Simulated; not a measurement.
## Preparing Cs2PtBr6 (Fm-3m) as a host crystal

Before any defect goes in: Cs2PtBr6 (Fm-3m) at rest, and how it screens a charge.

Calculated with an electronic-structure code; plane-wave PAW DFT, PBEsol; relaxation of the host's cell and atoms; PAW set soft_1, in the first sound run; inputs show where later runs differ.

**1. Set-up**

Symmetry: Fm-3m, No. 225, cubic system. The conventional cell has a = 10.816 Å, b = 10.816 Å, c = 10.816 Å, α = 90.00°, β = 90.00°, γ = 90.00°. Nearest to Cs lie 12 Br at 3.83 Å. Nearest to Pt lie 6 Br at 2.50 Å. Nearest to Br lie 1 Pt at 2.50 Å and 4 Cs at 3.83 Å. Farther neighbours and most contacts between anions are not listed.

**2. Host cell relaxation**

Cell and atoms are relaxed together, until forces and stress fall under their thresholds.

cell/input.yaml reads:

```yaml
crystal:
  lattice:
    - [0.0, 5.4077986, 5.4077986]
    - [5.4077986, 0.0, 5.4077986]
    - [5.4077986, 5.4077986, 0.0]
  atoms:
    - { symbol: Cs, position: [0.75, 0.75, 0.75] }
    - { symbol: Cs, position: [0.25, 0.25, 0.25] }
    - { symbol: Pt, position: [0.0, 0.0, 0.0] }
    - { symbol: Br, position: [0.76922886, 0.23077114, 0.76922886] }
    - { symbol: Br, position: [0.23077114, 0.23077114, 0.76922886] }
    - { symbol: Br, position: [0.76922886, 0.76922886, 0.23077114] }
    - { symbol: Br, position: [0.23077114, 0.76922886, 0.23077114] }
    - { symbol: Br, position: [0.23077114, 0.76922886, 0.76922886] }
    - { symbol: Br, position: [0.76922886, 0.23077114, 0.23077114] }
basis:
  ecutwfc: 420
  xc_grid: 2
hamiltonian:
  xc: pbesol
  pseudopotentials: { kind: paw, paw: { folder: soft_1 }, xc_functional: pbe }
kpoints:
  mp_grid: { grid: [5, 5, 5] }
scf:
  occupations: { method: fixed }
  max_iter: 100
relax:
  f_tol: 0.005
  max_steps: 60
  cell: {}
output:
  forces: true
  stress: true
checkpoint:
  write: "../cell.run"
  compress: false
  write_wavefunctions: false
  write_every: 100000
```

Started as:

```sh
$ dft run input.yaml --threads 4 --pin off --max-ram 17899MiB --backend cpu --events-out ev --progress --plain --runs-dir out
```

Numbers of over 12 decimals in the logs are rounded to 6 here.

What it wrote:

```text
[... repeated set-up lines and file paths are left out, and long positions are rounded to six places ...]
Engine: dft, x86_64-unknown-linux-gnu
Pseudopotentials: kind: paw
Pseudopotential: Cs, paw, valence charge 9, recommended cutoff 420 eV (normal), soft_1/Cs.paw
Pseudopotential: Pt, paw, valence charge 18, recommended cutoff 420 eV (normal), soft_1/Pt.paw
Pseudopotential: Br, paw, valence charge 7, recommended cutoff 420 eV (normal), soft_1/Br.paw
Functional definition: PBEsol
  exchange = pbesol_x
  correlation = pbesol_c
Crystal: 9 atoms, lattice volume = 316.294 Å³
Basis set: ecut = 420 eV, 6183 PW (Γ), exchange–correlation on 108×108×108 points (8 copies of the dense FFT grid, shifted against one another)
Bands: 48, of which v1, the nominal top of the filled ones, is band 39 counted from 1 (38 counted from 0)
Symmetry: 48 space group operations
Space group: Fm-3m (ITA 225), of the structure as read, at distance tolerance 6.8e-5 Å
k-points: 10 of 125
Non-local potential: Cs, projectors of the file, l = 0: 3, l = 1: 2, l = 2: 2, l = 3: 2
Non-local potential: Pt, projectors of the file, l = 0: 3, l = 1: 2, l = 2: 2, l = 3: 1
Non-local potential: Br, projectors of the file, l = 0: 2, l = 1: 2, l = 2: 2
PAW form: soft (Blöchl's): semilocal exchange-correlation on the pseudo side does not see the compensation charge
PAW frozen core: Cs, regenerated for the run's functional, and the local potential with it (the file was generated under x = pbe(κ = 0.804, μ = 0.219515), c = pbe(β = 0.066725))
PAW frozen core: Pt, regenerated for the run's functional, and the local potential with it (the file was generated under x = pbe(κ = 0.804, μ = 0.219515), c = pbe(β = 0.066725))
PAW frozen core: Br, regenerated for the run's functional, and the local potential with it (the file was generated under x = pbe(κ = 0.804, μ = 0.219515), c = pbe(β = 0.066725))
PAW one-centre angular grid: Cs, 194 points (default); XC on 64 Gauss nodes
PAW one-centre angular grid: Pt, 590 points (default); XC on 64 Gauss nodes
PAW one-centre angular grid: Br, 110 points (default); XC on 64 Gauss nodes
Initial density: superposition of atomic densities (chi_scale 0.1, normalization cell, long waves kept (reshape's long-wave potential 0.00 eV rms))
Initial wavefunctions: pseudopotential atomic-orbital guess
Functional: x = pbesol(κ = 0.804, μ = 0.123457), c = pbesol(β = 0.046)
SCF iter   1: F=—  HF=-39989.860071 eV  |F-HF|=—  |Δ(HF+E_count)|=         —  Δρ=4.45e-2  dr2=1.18e1  ethr=3.10e-3  ⟨swp⟩=4.9  Hψ=1615  notcnv=0  defer=66
preconditioner: auto → Resta (q_TF=auto, 2.161 Å⁻¹)  ε∞=3.9  [insulator: Δε(μ)=1.874 eV  Ē_g=9.912 eV  n_scr=58 (ndim 8)  ℏωp=17.0 eV  f_vac=0.011  ε∞_Penn≈3.9]
SCF iter   2: F=—  HF=-39987.034619 eV  |F-HF|=—  |Δ(HF+E_count)|=    2.83e0  Δρ=2.28e-2  dr2=3.20e0  ethr=3.10e-3  ⟨swp⟩=3.0  Hψ=983  notcnv=0  defer=70
SCF iter   3: F=—  HF=-39986.179013 eV  |F-HF|=—  |Δ(HF+E_count)|=   8.56e-1  Δρ=1.21e-2  dr2=1.13e0  ethr=3.10e-3  ⟨swp⟩=2.1  Hψ=749  notcnv=0  defer=60
automatic band count: iteration 3 solves 47 bands in place of 48: the levels show a gap, and the empty bands left out lie too high to hold charge; the band table lists the bands solved (type scf.n_extra_bands for more)
SCF iter   4: F=—  HF=-39985.734471 eV  |F-HF|=—  |Δ(HF+E_count)|=   4.45e-1  Δρ=3.54e-3  dr2=9.19e-2  ethr=1.46e-3  ⟨swp⟩=2.1  Hψ=757  notcnv=0  defer=50
automatic band count: iteration 4 solves 46 bands in place of 47: the levels show a gap, and the empty bands left out lie too high to hold charge; the band table lists the bands solved (type scf.n_extra_bands for more)
SCF iter   5: F=—  HF=-39985.707853 eV  |F-HF|=—  |Δ(HF+E_count)|=   2.66e-2  Δρ=9.64e-4  dr2=4.06e-3  ethr=1.18e-4  ⟨swp⟩=2.0  Hψ=824  notcnv=0  defer=50
SCF iter   6: F=—  HF=-39985.710678 eV  |F-HF|=—  |Δ(HF+E_count)|=   2.83e-3  Δρ=2.42e-4  dr2=3.51e-4  ethr=5.20e-6  ⟨swp⟩=2.0  Hψ=845  notcnv=0  defer=40
automatic band count: iteration 6 solves 45 bands in place of 46: the levels show a gap, and the empty bands left out lie too high to hold charge; the band table lists the bands solved (type scf.n_extra_bands for more)
SCF iter   7: F=—  HF=-39985.711365 eV  |F-HF|=—  |Δ(HF+E_count)|=   6.86e-4  Δρ=7.73e-5  dr2=4.13e-5  ethr=4.50e-7  ⟨swp⟩=2.0  Hψ=746  notcnv=0  defer=40
SCF iter   8: F=—  HF=-39985.711386 eV  |F-HF|=—  |Δ(HF+E_count)|=   2.14e-5  Δρ=2.22e-5  dr2=2.34e-6  ethr=5.30e-8  ⟨swp⟩=2.0  Hψ=779  notcnv=0  defer=37
SCF iter   9: F=—  HF=-39985.711394 eV  |F-HF|=—  |Δ(HF+E_count)|=   8.28e-6  Δρ=5.01e-6  dr2=1.02e-7  ethr=3.00e-9  ⟨swp⟩=2.0  Hψ=760  notcnv=0  defer=37
SCF iter  10: F=-39985.711395 eV  HF=-39985.711395 eV  |F-HF|=1.04e-8  |Δ(HF+E_count)|=   3.84e-7  Δρ=9.64e-7  dr2=4.17e-9  ethr=1.28e-10  ⟨swp⟩=4.3  Hψ=1596  notcnv=0
SCF 1 converged in 10 iterations: F = -39985.711395 eV  dr2 = 4.17e-9
  greatest PAW one-centre occupation: 1.000 electrons in one spin orbital (limit 2), on the Pt atom at site 2 (counted from 0), in its partial waves of l = 0
relax step   1: F+E_penalty+E_count = -39985.71139461 eV  Δ(F+E_penalty+E_count) = +0.000e0 eV  max|allowed force component| = 2.117e-1 eV/Å  Δτ_max = 0.0000 Å  P = -1.032 GPa  Ω = 316.294 Å³  (10 SCF iters, dr2 threshold 1.00e-7 eV, accepted)
[... the SCF cycles and remarks between the steps are left out from here to the last step ...]
relax step   2: F+E_penalty+E_count = -39985.73792239 eV  Δ(F+E_penalty+E_count) = -2.653e-2 eV  max|allowed force component| = 1.526e-1 eV/Å  Δτ_max = 0.0110 Å  P = +0.067 GPa  Ω = 308.661 Å³  energy of the carried Pulay correction = +4.843e-4 eV  (6 SCF iters, dr2 threshold 9.00e-7 eV, accepted)
relax step   3: F+E_penalty+E_count = -39985.75323217 eV  Δ(F+E_penalty+E_count) = -1.531e-2 eV  max|allowed force component| = 2.239e-2 eV/Å  Δτ_max = 0.0311 Å  P = -0.009 GPa  Ω = 300.899 Å³  energy of the carried Pulay correction = +9.890e-4 eV  (6 SCF iters, dr2 threshold 9.00e-7 eV, accepted)
relax step   4: F+E_penalty+E_count = -39985.75385840 eV  Δ(F+E_penalty+E_count) = -6.262e-4 eV  max|allowed force component| = 1.723e-3 eV/Å  Δτ_max = 0.0071 Å  P = +0.011 GPa  Ω = 298.906 Å³  energy of the carried Pulay correction = +1.121e-3 eV  (7 SCF iters, dr2 threshold 3.13e-8 eV, accepted)
Initial wavefunctions: pseudopotential atomic-orbital guess (no wavefunctions were taken with the density)
iter 1 solved again at ethr=2.89e-7 eV; its pass at ethr=3.10e-3 eV (dr2=2.25e-4 eV) is discarded
SCF iter   1: F=—  HF=-39985.752802 eV  |F-HF|=—  |Δ(HF+E_count)|=         —  Δρ=4.94e-5  dr2=1.06e-6  ethr=2.89e-7  ⟨swp⟩=3.0  Hψ=2874  notcnv=0  defer=70
SCF iter   2: F=—  HF=-39985.752704 eV  |F-HF|=—  |Δ(HF+E_count)|=   9.77e-5  Δρ=2.49e-5  dr2=2.58e-7  ethr=1.36e-9  ⟨swp⟩=2.0  Hψ=843  notcnv=0  defer=70
SCF iter   3: F=—  HF=-39985.752705 eV  |F-HF|=—  |Δ(HF+E_count)|=   5.29e-7  Δρ=4.33e-6  dr2=9.10e-8  ethr=3.31e-10  ⟨swp⟩=2.1  Hψ=826  notcnv=0  defer=70
SCF iter   4: F=—  HF=-39985.752705 eV  |F-HF|=—  |Δ(HF+E_count)|=   1.07e-8  Δρ=1.14e-6  dr2=1.03e-9  ethr=1.17e-10  ⟨swp⟩=2.0  Hψ=624  notcnv=0  defer=70
SCF iter   5: F=-39985.752705 eV  HF=-39985.752705 eV  |F-HF|=9.46e-11  |Δ(HF+E_count)|=   1.61e-9  Δρ=1.17e-7  dr2=7.39e-11  ethr=1.00e-12  ⟨swp⟩=3.4  Hψ=2112  notcnv=0
SCF 5 converged in 5 iterations: F = -39985.752705 eV  dr2 = 7.39e-11
relax step   5: F+E_penalty+E_count = -39985.75270454 eV  Δ(F+E_penalty+E_count) = +1.154e-3 eV  max|allowed force component| = 1.956e-3 eV/Å  Δτ_max = 0.0000 Å  P = +0.012 GPa  Ω = 298.906 Å³  stress off target by 1.21e-2 GPa  SCF on the basis re-selected at this cell (its energy is not comparable with the rows above)  (5 SCF iters)
basis re-selected at this cell: Δ(F+E_penalty+E_count) = +1.154e-3 eV, ΔP = +0.001 GPa vs the last step (what re-selecting the basis moved, of the pressure what is left beyond the Pulay correction that the steps carried, after the strain that the cell walked [...]
SCF converged after 5 iterations
Free energy (F): -39985.752705 eV
Harris-Foulkes:  -39985.752705 eV  (|F-HF|=9.46e-11)
Internal energy: -39985.752705 eV  (E = F + TS)
E sigma→0 (E₀):  -39985.752705 eV
Fermi energy:    3.550842 eV
--- Per-component energies (eV) ---
  E_band       = -630.917135
  E_kinetic    = 1673.317427
  E_local      = -5765.559286  (includes V_loc(G=0)·N_el)
  E_nonlocal   = 566.326461
  E_hartree    = 2231.354449
  E_xc         = -1755.656955
  E_vxc        = -1199.055197  (∫ρ·V_xc dr)
  E_paw        = -32914.126026  (= ΣΔE_a)
  E_vpaw       = -368.655941  (= ΣTr[D̂ρ^β])
  E_aug_tail   = 0.001101  (compensation charges beyond the density's cutoff)
  E_ewald      = -4022.538860
  E_core_change = 1.128985  (= ΣΔE_core)
  E_smearing   = -0.000000  (= −TS)
  E_closure    = 0.000000  (closes the sum)
  Σ components = -39985.752705   (vs F -39985.752705, Δ=0.00e0)
--- Forces (eV/Å), atoms counted from 1 ---
  atom   1  Cs     0.00000000     0.00000000     0.00000000
  atom   2  Cs    -0.00000000    -0.00000000    -0.00000000
  atom   3  Pt     0.00000000    -0.00000000    -0.00000000
  atom   4  Br    -0.00000000    -0.00195567    -0.00000000
  atom   5  Br     0.00000000    -0.00000000     0.00195567
  atom   6  Br    -0.00000000    -0.00000000    -0.00195567
  atom   7  Br     0.00000000     0.00195567     0.00000000
  atom   8  Br    -0.00195567     0.00000000     0.00000000
  atom   9  Br     0.00195567    -0.00000000     0.00000000
  max |Σ_I F_I| component: 1.27e-17 eV/Å
--- Stress (GPa, compression-positive) ---
        0.012145      -0.000000      -0.000000
       -0.000000       0.012145      -0.000000
       -0.000000       0.000000       0.012145
  P = ⅓ Tr σ = 0.0121 GPa (0.121 kbar)
--- Relaxed structure (4 steps of the walk, 4 accepted, 1 SCFs on fresh bases) ---
  F+E_penalty+E_count = -39985.75270454 eV   max|allowed force component| = 1.956e-3 eV/Å   (the final SCF, on the basis selected at the relaxed cell)
  cell:  # Å, volume = 298.9063 Å³
    - [0, 5.306828, 5.306828]
    - [5.306828, 0, 5.306828]
    - [5.306828, 5.306828, 0]
  atoms:
    - { symbol: Cs, position: [0.750000, 0.750000, 0.750000] }
    - { symbol: Cs, position: [0.250000, 0.250000, 0.250000] }
    - { symbol: Pt, position: [7.039378823214065e-19, -1.3365909158001481e-19, -2.049439404226887e-19] }
    - { symbol: Br, position: [0.766719, 0.233281, 0.766719] }
    - { symbol: Br, position: [0.233281, 0.233281, 0.766719] }
    - { symbol: Br, position: [0.766719, 0.766719, 0.233281] }
    - { symbol: Br, position: [0.233281, 0.766719, 0.233281] }
    - { symbol: Br, position: [0.233281, 0.766719, 0.766719] }
    - { symbol: Br, position: [0.766719, 0.233281, 0.233281] }
```

Elapsed: 9.7 s, on 4 threads of Intel Xeon Platinum 8488C (Sapphire Rapids), shared host; peak memory 0.9 GiB; 32 s of CPU time.

Relaxation path:

```
step  energy less that of the first step (eV)  largest force component (eV/Å)  pressure (GPa)  volume (Å³)
   1                                   0.0000                          0.2117           -1.03       316.29
   2                                  -0.0265                          0.1526            0.07       308.66
   3                                  -0.0418                          0.0224           -0.01       300.90
   4                                  -0.0425                          0.0017            0.01       298.91
  5*                                  -0.0413                          0.0020            0.01       298.91
```

Relaxation steps marked * repeat the geometry before them on a plane-wave basis chosen anew for their cell, so energy and pressure can jump there.

The run keeps the 48 symmetry operations that it works with, so distortions that break them were not tested.

| conventional cell, symmetrised | before | after | change |
| --- | --- | --- | --- |
| a (Å) | 10.816 | 10.614 | -1.9 % |
| b (Å) | 10.816 | 10.614 | -1.9 % |
| c (Å) | 10.816 | 10.614 | -1.9 % |
| volume (Å³/atom) | 35.14 | 33.21 | -5.5 % |

The atoms that moved most (Å, as changes of fractional coordinates times the final cell):

```
atom      dx      dy      dz  length
 Br7   0.000   0.027   0.000   0.027
 Br9   0.027   0.000   0.000   0.027
 Br5   0.000   0.000   0.027   0.027
 Br4   0.000  -0.027   0.000   0.027
 Br8  -0.027   0.000   0.000   0.027
 Br6   0.000   0.000  -0.027   0.027
```

This step gave:

```
pressure : 0.01214 GPa
```

The relaxation ends with a largest force component of 0.0020 eV/Å and a pressure of 0.01 GPa.

(Continued in part 2 of 3.)

[Logs are printed without paths, hosts, clocks, repeated set-up lines and the standing remarks that a program may print on its own settings, such as how far it seeks lower states.]

[Hosts, paths, dates, database ids (printed as entryN), source tags and the programs' standing remarks are cut or masked in the printed files.]

[Runs of the host that timed out are not shown.]

[For some hosts the program warned that the k-mesh of the response run may be too coarse for force constants and the static dielectric constant; such warnings are not always shown.]
